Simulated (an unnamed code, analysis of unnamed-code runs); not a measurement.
# V_O (F centre) (+1) in a 96-atom cell of Li2O (Fm-3m), part 2 of 2

One charge state (+1) of a vacancy in Li2O (Fm-3m), run in a cell of 96 host atoms with 1 O taken out.

unnamed code; plane-wave PAW DFT, PBEsol; relaxation and single points of a defect supercell at fixed charge in a uniform background.

So far: The starting structure; Geometry, PBEsol.

### Step 3. Single point on the relaxed structure

Level of this step: plane-wave PAW DFT, PBEsol; single point of a charged defect supercell on the structure relaxed with PBEsol (unnamed code).

This run also reports how far each state near the gap is spread, and the spin density at the nuclei.

Contents of qp1_M1.point/input.yaml:

```yaml
crystal:
  checkpoint: "../qp1_M1.relax_smeared.run"
  host: checkpoint
total_charge: 1
basis:
  ecutwfc: 420
  xc_grid: 2
hamiltonian:
  xc: pbesol
kpoints:
  mp_grid: { grid: [1, 1, 1] }
magnetization:
  spin_polarized: true
  initial_magnetization: 1
  spin_locking: { lock_magnetization: hard }
scf:
  occupations: { method: fermi_dirac, width: 0.01 }
  max_iter: 100
output:
  forces: true
  eigenvalues: true
  charged_corrections:
    epsilon: 2.93
    static_epsilon: 6.74
    defect_position: [0.5, 0.5, 0.5]
  eigenstates: { localisation: true }
  populations: true
  efg: {}
  band_densities: [{ bands: [v1, v1] }, { bands: [c1, c1] }]
  write_density: true
  write_potential: true
  volumetric_format: npy
  elf: true
checkpoint:
  read: "../qp1_M1.relax_smeared.run"
  write: "../qp1_M1.point.run"
  compress: false
  write_wavefunctions: false
  write_every: 100000
```

The run is started by

```
> dft run input.yaml --threads 4 --pin off --max-ram 7536MiB --backend cpu --events-out ev --progress --plain --runs-dir out
```

Numbers of over 12 decimals in the logs are rounded to 6 here.

The log of the run:

```text
[...]
crystal.checkpoint: the structure is that of <dir>, a `relax` run, at its step 4: its result, under pbesol at a charge of 1 e; 95 atoms read, 0 with a starting moment; crystal.structure_sha256 for this input is
[...]
Crystal: 95 atoms, lattice volume = 768.519 Å³
Basis set: ecut = 420 eV, 15155 PW (Γ), exchange–correlation on 128×128×128 points (8 copies of the dense FFT grid, shifted against one another)
Bands: 284, of which v1, the nominal top of the filled ones, is band 189 counted from 1 (188 counted from 0)
Symmetry: 1 space group operations
[...]
k-points: 1
[...]
Stability of the state it starts from, as read at its close in the collinear treatment: not read negative (Ritz values of 1 − χ₀K, real part plus size of imaginary part, from 1.1 to 1.5, by its mixing steps under no symmetry); [...]
Starting moments: Σ|m| = 1 μB on 95 of 95 sites; this step starts from the density that it was given
[...]
SCF iter   1: F=—  HF=-30476.757794 eV  |F-HF|=—  |Δ(HF+E_count)|=         —  Δρ=1.16e-6 (↑1.10e-6 ↓1.16e-6)  dr2=2.75e-8  dr2_m=2.09e-10  M=1.000 μB ∫|m|=1.023 μB  β_m=0.30  ethr=2.30e-11  ⟨swp⟩=4.0  Hψ=1324  notcnv=0
[...]
SCF iter   2: F=-30476.757794 eV  HF=-30476.757794 eV  |F-HF|=3.71e-9  |Δ(HF+E_count)|=  3.64e-11  Δρ=6.22e-7 (↑5.64e-7 ↓6.22e-7)  dr2=7.41e-9  dr2_m=1.23e-10  M=1.000 μB ∫|m|=1.023 μB  ethr=7.29e-12  ⟨swp⟩=5.5  Hψ=1952  notcnv=0
SCF 1 converged in 2 iterations: F = -30476.757794 eV  dr2 = 7.41e-9
[...]
SCF converged after 2 iterations
[...]
Magnetization: 1.0000 μB (189.0000 up, 188.0000 down)
Absolute magnetization: 1.0235 μB (∫|ρ↑−ρ↓|, with the PAW one-centre terms)
[...]
Per-site moments (μB) at R_I (Å): [(0.000296516, 0.817155), (0.000296628, 0.817116), (0.000296424, 0.817132), [... 92 left out ...]
Free energy (F): -30476.757794 eV
[...]
Internal energy: -30476.757794 eV  (E = F + TS)
E sigma→0 (E₀):  -30476.757794 eV
Fermi energy:    5.304160 (↑ 6.224465, ↓ 4.446716) eV
[...]
--- Forces (eV/Å), atoms counted from 1 ---
  atom   1  Li    -0.00021412    -0.00011765     0.00008104
  atom   2  Li    -0.00018543    -0.00022563    -0.00023578
  [... 1 atom left out ...]
  atom   4  Li     0.00072554     0.00030491     0.00055948
  [... 15 atoms left out ...]
  atom  20  Li     0.00040847     0.00024457    -0.00030294
  [... 10 atoms left out ...]
  atom  31  Li     0.00077505    -0.00087626     0.00080610
  [... 7 atoms left out ...]
  atom  39  Li     0.00035379    -0.00044962    -0.00005386
  [... 7 atoms left out ...]
  atom  47  O      0.00008387     0.00007822    -0.00016159
  atom  48  O      0.00012918    -0.00011198     0.00016560
  [... 5 atoms left out ...]
  atom  54  Li    -0.00065321     0.00055346     0.00070539
  [... 7 atoms left out ...]
  atom  62  Li    -0.00068799     0.00067171    -0.00087365
  [... 10 atoms left out ...]
  atom  73  Li    -0.00020936    -0.00053689    -0.00007198
  [... 15 atoms left out ...]
  atom  89  Li    -0.00042039    -0.00040292    -0.00068506
  [... 6 atoms left out ...]
  max |Σ_I F_I| component: 1.57e-5 eV/Å
--- PAW observables at the nuclei: V_zz in 10²¹ V/m², potentials from the cell's mean, atoms counted from 1 ---
  [... 6 lines on atoms farther from the defect left out ...]
  atom   4  Li V_zz =    +0.328223   η = 0.0005   by run symmetry: allowed
            electrostatic potential = -166.475400 V   contact ρ = 93.242110 e/Å³   contact ρ_s (e/Å³): all electrons +0.074110, valence +0.072307
  [... 30 lines on atoms farther from the defect left out ...]
  atom  20  Li V_zz =    +0.328126   η = 0.0002   by run symmetry: allowed
[...]
atom  31  Li V_zz =    +0.328382   η = 0.0003   by run symmetry: allowed
[...]
atom  39  Li V_zz =    +0.328088   η = 0.0008   by run symmetry: allowed
[...]
atom  47  O  V_zz =    +0.210066   η = 0.5795   by run symmetry: allowed
[...]
atom  48  O  V_zz =    +0.208428   η = 0.5778   by run symmetry: allowed
[...]
atom  54  Li V_zz =    +0.328312   η = 0.0003   by run symmetry: allowed
[...]
atom  62  Li V_zz =    +0.328348   η = 0.0004   by run symmetry: allowed
[...]
atom  73  Li V_zz =    +0.328060   η = 0.0005   by run symmetry: allowed
[...]
atom  89  Li V_zz =    +0.328256   η = 0.0009   by run symmetry: allowed
[...]
--- Charged-cell corrections in eV (Makov–Payne, q = +1.000 e, ε = 2.930 of the electrons, 6.740 with the ions) ---
[...]
E_corr1          = +0.761157  (monopole, q²α_M/2εL)
  F Makov-Payne    = n/a  (the rows are of the electrons' constant alone; dft place-levels tells what screens the charge)
[...]
--- Band table (eV) ---
[...]
--- Löwdin populations: 95 sites ---
  site symbol       q [e]    m [muB]
     0     Li      2.2745     0.0002
     1     Li      2.2745     0.0002
  [... 1 atom left out ...]
     3     Li      2.3145     0.0704
  [... 15 atoms left out ...]
    19     Li      2.3145     0.0705
  [... 10 atoms left out ...]
    30     Li      2.3144     0.0703
  [... 7 atoms left out ...]
    38     Li      2.3145     0.0705
  [... 7 atoms left out ...]
    46      O      7.2736     0.0123
    47      O      7.2736     0.0123
  [... 5 atoms left out ...]
    53     Li      2.3144     0.0704
  [... 7 atoms left out ...]
    61     Li      2.3144     0.0704
  [... 10 atoms left out ...]
    72     Li      2.3146     0.0705
  [... 15 atoms left out ...]
    88     Li      2.3144     0.0704
  [... 6 atoms left out ...]
  spilling = 0.015070 (of n_electrons = 377.000000)
--- Band densities, each state counted as filled ---
  window                                       electrons  max residual (eV)  cut levels
  bands: [v1, v1]                    1.000000 + 1.000000             1.4e-4           0
  bands: [c1, c1]                    1.000000 + 1.000000             8.9e-6           2
```

Run time: 17 s. Hardware: 4 threads of Intel Xeon Platinum 8488C (Sapphire Rapids), shared host; peak memory 1.4 GiB.

States next to the filling edge at the first k-point, on the run's own zero (eigenstates.tsv). The participation number counts the atoms that a state is spread over, of 95; bands count from 0.

| spin | band | energy (eV) | occupation | participation | largest share on | share |
| --- | --- | --- | --- | --- | --- | --- |
| down | 182 | 2.520 | 1.00 | 13.7 | O9 | 0.20 |
| down | 183 | 2.520 | 1.00 | 12.6 | O9 | 0.20 |
| down | 184 | 2.520 | 1.00 | 13.7 | O9 | 0.20 |
| down | 185 | 2.884 | 1.00 | 37.3 | O57 | 0.04 |
| down | 186 | 2.885 | 1.00 | 37.4 | O33 | 0.04 |
| down | 187 | 2.885 | 1.00 | 37.3 | O23 | 0.04 |
| down | 188 | 5.998 | 0.00 | 14.9 | Li4 | 0.09 |
| down | 189 | 7.889 | 0.00 | 85.8 | Li6 | 0.01 |
| down | 190 | 7.889 | 0.00 | 85.8 | Li8 | 0.01 |
| down | 191 | 7.907 | 0.00 | 84.0 | Li4 | 0.02 |
| down | 192 | 8.564 | 0.00 | 73.4 | O9 | 0.02 |
| up | 183 | 2.520 | 1.00 | 12.6 | O9 | 0.20 |
| up | 184 | 2.520 | 1.00 | 13.7 | O9 | 0.20 |
| up | 185 | 2.880 | 1.00 | 37.1 | O57 | 0.04 |
| up | 186 | 2.880 | 1.00 | 37.3 | O33 | 0.04 |
| up | 187 | 2.880 | 1.00 | 37.1 | O23 | 0.04 |
| up | 188 | 4.610 | 1.00 | 14.3 | Li4 | 0.09 |
| up | 189 | 7.846 | 0.00 | 86.2 | Li6 | 0.01 |
| up | 190 | 7.846 | 0.00 | 86.2 | Li8 | 0.01 |
| up | 191 | 7.867 | 0.00 | 84.9 | Li4 | 0.02 |
| up | 192 | 8.431 | 0.00 | 23.2 | Li31 | 0.11 |
| up | 193 | 8.432 | 0.00 | 24.0 | Li4 | 0.09 |

Under PBEsol at the zone centre alone, the highest filled state is spin up, spread over 14 of 95 atoms, and the lowest empty one, 1.39 eV above it, is spin down, spread over 15 of 95 atoms.

Valence electrons by atom (Löwdin), nearest atoms first, with the excess over far atoms of the same element, which can also hold differences between inequivalent host sites (the log counts sites from 0):

| atom | distance from the centre (Å) | electrons | excess |
| --- | --- | --- | --- |
| Li39 | 2.15 | 2.315 | 0.040 |
| Li31 | 2.15 | 2.314 | 0.040 |
| Li20 | 2.16 | 2.314 | 0.040 |
| Li4 | 2.16 | 2.314 | 0.040 |
| Li73 | 2.16 | 2.315 | 0.040 |
| Li89 | 2.16 | 2.314 | 0.040 |
| Li62 | 2.16 | 2.314 | 0.040 |
| Li54 | 2.16 | 2.314 | 0.040 |

The atoms' spheres hold 0.19 of the 1 μB, none over 0.02 μB.

Contact couplings A = (2/3) μ0 ge μB gN μN ρs / (2S h), for each element's most abundant magnetic isotope:

| atom | isotope | distance from the centre (Å) | contact spin density (e/Å³) | A (MHz) |
| --- | --- | --- | --- | --- |
| Li73 | 7Li | 2.16 | 0.0742 | 19.1 |
| Li39 | 7Li | 2.15 | 0.0742 | 19.1 |
| Li20 | 7Li | 2.16 | 0.0742 | 19.1 |
| Li4 | 7Li | 2.16 | 0.0741 | 19.1 |
| Li89 | 7Li | 2.16 | 0.0741 | 19.1 |
| Li54 | 7Li | 2.16 | 0.0741 | 19.1 |
| Li62 | 7Li | 2.16 | 0.0740 | 19.1 |
| Li31 | 7Li | 2.15 | 0.0740 | 19.1 |
| O35 | 17O | 3.22 | 0.0492 | -4.4 |
| O47 | 17O | 3.22 | 0.0492 | -4.4 |

Spin density in the ac plane at fractional y = 0.500, through the centre, with atoms of O within 0.45 Å of it.

Ten even steps from '_' (-0.001 e/Å³) to '@' (0.069 e/Å³), each cell a mean:
```
____________________________________________________
____________________________________________________
____________________________________________________
____________________________________________________
________________________________________..__________
____________....____________________......__________
____________..::________......______..::____________
____________________..::::::::..____________________
__________________..::========--::__________________
________________..::==**####**++--::________________
________________::--**##%%@@%%##++--..______________
______________..::==**%%@@@@@@##++--..______________
______________..::==**%%@@@@@@##++--..______________
________________..--++##%%%%##**==::..______________
__________________::--++++**++==--..________________
____________________..::------::..__________________
______________..______..........______..____________
____________..::____________________..::____________
__________....__________________________..__________
____________________________________________________
____________________________________________________
____________________________________________________
____________________________________________________
____________________________________________________
```
Columns run along a (9.2 Å), rows up along c (9.2 Å). Atoms in or near the plane, at fractional coordinates: O at (0.00, 0.00), O at (0.25, 0.25), O at (0.00, 0.50), O at (0.25, 0.75), O at (0.50, 0.00), O at (0.75, 0.25), O at (0.75, 0.75).

Electrostatic potential energy in the ac plane at fractional y = 0.500, through the centre, with atoms of O within 0.45 Å of it. With pseudopotentials it is smooth inside the atoms' cores, unlike the true potential.

Ten even steps from '_' (-40 eV) to '@' (8 eV), each cell a mean:
```
__--%%@@@@@@@@@@@@@@@@##..__--%%@@@@@@@@@@@@@@@@##..
**%%@@@@@@@@@@@@@@@@@@@@##**%%@@@@@@@@@@@@@@@@@@@@##
@@@@@@@@@@@@@@@@@@@@@@@@@@@@@@@@@@@@@@@@@@@@@@@@@@@@
@@@@@@@@@@@@@@@@@@@@@@@@@@@@@@@@@@@@@@@@@@@@@@@@@@@@
@@@@@@@@@@**----%%@@@@@@@@@@@@@@@@@@**--==%%@@@@@@@@
@@@@@@@@@@::____++@@@@@@@@@@@@@@@@%%::____++@@@@@@@@
@@@@@@@@@@--__..**@@@@@@@@@@@@@@@@@@--__..**@@@@@@@@
@@@@@@@@@@%%**##@@@@@@@@@@@@@@@@@@@@%%**##@@@@@@@@@@
@@@@@@@@@@@@@@@@@@@@@@@@@@@@@@@@@@@@@@@@@@@@@@@@@@@@
@@@@@@@@@@@@@@@@@@@@@@@@@@@@@@@@@@@@@@@@@@@@@@@@@@@@
::**@@@@@@@@@@@@@@@@@@@@@@@@@@@@@@@@@@@@@@@@@@@@%%==
__::%%@@@@@@@@@@@@@@@@@@@@@@@@@@@@@@@@@@@@@@@@@@++__
__--%%@@@@@@@@@@@@@@@@@@@@@@@@@@@@@@@@@@@@@@@@@@##..
**%%@@@@@@@@@@@@@@@@@@@@@@@@@@@@@@@@@@@@@@@@@@@@@@##
@@@@@@@@@@@@@@@@@@@@@@@@@@@@@@@@@@@@@@@@@@@@@@@@@@@@
@@@@@@@@@@@@@@@@@@@@@@@@@@@@@@@@@@@@@@@@@@@@@@@@@@@@
@@@@@@@@@@**::--##@@@@@@@@@@@@@@@@@@++::--%%@@@@@@@@
@@@@@@@@@@::____++@@@@@@@@@@@@@@@@%%::____++@@@@@@@@
@@@@@@@@@@==__..**@@@@@@@@@@@@@@@@@@--__..**@@@@@@@@
@@@@@@@@@@%%**##@@@@@@@@@@@@@@@@@@@@%%**##@@@@@@@@@@
@@@@@@@@@@@@@@@@@@@@@@@@@@@@@@@@@@@@@@@@@@@@@@@@@@@@
@@@@@@@@@@@@@@@@@@@@@@@@@@@@@@@@@@@@@@@@@@@@@@@@@@@@
::**@@@@@@@@@@@@@@@@@@%%==::**@@@@@@@@@@@@@@@@@@%%==
__::%%@@@@@@@@@@@@@@@@++____::%%@@@@@@@@@@@@@@@@**__
```
Columns run along a (9.2 Å; values clipped at the 3rd and 97th percentile), rows up along c (9.2 Å). Atoms in or near the plane, at fractional coordinates: O at (0.00, 0.00), O at (0.25, 0.25), O at (0.00, 0.50), O at (0.25, 0.75), O at (0.50, 0.00), O at (0.75, 0.25), O at (0.75, 0.75).

Valence density in the ac plane at fractional y = 0.500, through the centre, with atoms of O within 0.45 Å of it. It is the smooth field of the valence electrons, not physical close to the nuclei.

Values in e/Å³, 13 rows by 16 columns, each cell a mean:
```
3.2 0.7 0.1 0.0 0.0 0.1 0.3 2.2 3.2 0.7 0.1 0.0 0.0 0.1 0.3 2.2
0.3 0.1 0.1 0.2 0.2 0.1 0.1 0.2 0.3 0.1 0.1 0.2 0.2 0.1 0.1 0.2
0.0 0.1 0.3 2.3 3.3 0.8 0.1 0.0 0.0 0.1 0.4 2.4 3.2 0.7 0.1 0.0
0.0 0.1 0.4 3.1 4.5 1.0 0.1 0.0 0.0 0.1 0.4 3.2 4.4 0.9 0.1 0.0
0.1 0.1 0.1 0.4 0.5 0.2 0.1 0.0 0.0 0.1 0.1 0.4 0.5 0.2 0.1 0.1
2.1 0.5 0.1 0.1 0.1 0.1 0.1 0.1 0.1 0.1 0.1 0.1 0.1 0.1 0.3 1.4
5.4 1.1 0.1 0.0 0.0 0.0 0.1 0.1 0.1 0.1 0.0 0.0 0.0 0.1 0.5 3.7
1.0 0.3 0.1 0.1 0.1 0.1 0.1 0.1 0.1 0.1 0.1 0.1 0.1 0.1 0.2 0.7
0.1 0.1 0.2 0.8 1.1 0.3 0.1 0.0 0.0 0.1 0.2 0.8 1.1 0.3 0.1 0.1
0.0 0.1 0.5 3.7 5.4 1.2 0.1 0.0 0.0 0.1 0.5 3.9 5.3 1.1 0.1 0.0
0.1 0.1 0.2 1.3 1.9 0.5 0.1 0.1 0.1 0.1 0.3 1.4 1.8 0.5 0.1 0.1
0.5 0.2 0.1 0.1 0.1 0.1 0.1 0.4 0.5 0.2 0.1 0.1 0.1 0.1 0.1 0.4
4.6 1.0 0.1 0.0 0.0 0.1 0.4 3.2 4.6 1.0 0.1 0.0 0.0 0.1 0.4 3.2
```
Columns run along a (9.2 Å), rows up along c (9.2 Å). Atoms in or near the plane, at fractional coordinates: O at (0.00, 0.00), O at (0.25, 0.25), O at (0.00, 0.50), O at (0.25, 0.75), O at (0.50, 0.00), O at (0.75, 0.25), O at (0.75, 0.75).

From the caveats of place-levels on the PBEsol run of this state at the zone centre alone, each cut to its opening words:

- charge +1 (1 μB): its only k-point is the zone centre, where a defect's energies can be off by tenths of an eV or more

### Step 4. Summary of results

```
charge                                                                 : +1
total moment                                                           : 1.00 μB, locked in the input
energy gained in the first finished relaxation of this state as set up : 1.61 eV, from the randomly displaced start
largest displacement from the ideal sites                              : 0.17 Å
atoms nearest to the centre                                            : Li 2.15, Li 2.15, Li 2.16, Li 2.16, Li 2.16, Li 2.16, Li 2.16, Li 2.16 Å
highest filled state at the first k-point                              : spin up, spread over 14 of 95 atoms
lowest empty state at the first k-point                                : 1.39 eV above it, spin down, spread over 15 of 95 atoms
largest contact hyperfine coupling                                     : 19.1 MHz (7Li, Li73)
```

What this shows: At charge +1 the cell relaxes by 1.61 eV from its start (a figure that depends in part on that start) in its first finished relaxation; after the last one (PBEsol) atoms stand up to 0.17 Å from the ideal sites; at the first k-point the highest filled state is spread over 14 of 95 atoms and the lowest empty one lies 1.39 eV above it. place-levels (PBEsol) holds charge +1 at 1 μB. The energy fell by 1.615 eV from the randomly displaced start; against the sites as typed, Li31 ends farthest off, by 0.17 Å, once the mean shift is taken out. Against a neutral run at the same places, place-levels reads the difference in charge as narrow (1.18 Å where it is widest against the cell, wide from 1.59 Å); the carrier so read can be that of either run. What this leaves open: sampling at the zone centre alone can move energies of charged and open-shell states by tenths of an eV or more in cells of this size; PBEsol makes the gap too small and tends to spread out bound carriers.

[Logs are printed without paths, hosts, clocks, repeated set-up lines and the standing remarks that a program may print on its own settings, such as how far it seeks lower states.]

[Hosts, paths, dates, database ids (printed as entryN), source tags and the programs' standing remarks are cut or masked in the printed files.]

[A defect's name tells the site on which it was built; relaxed atoms can leave that site.]

[For some hosts the program warned that the k-mesh of the response run may be too coarse for force constants and the static dielectric constant; such warnings are not shown here.]
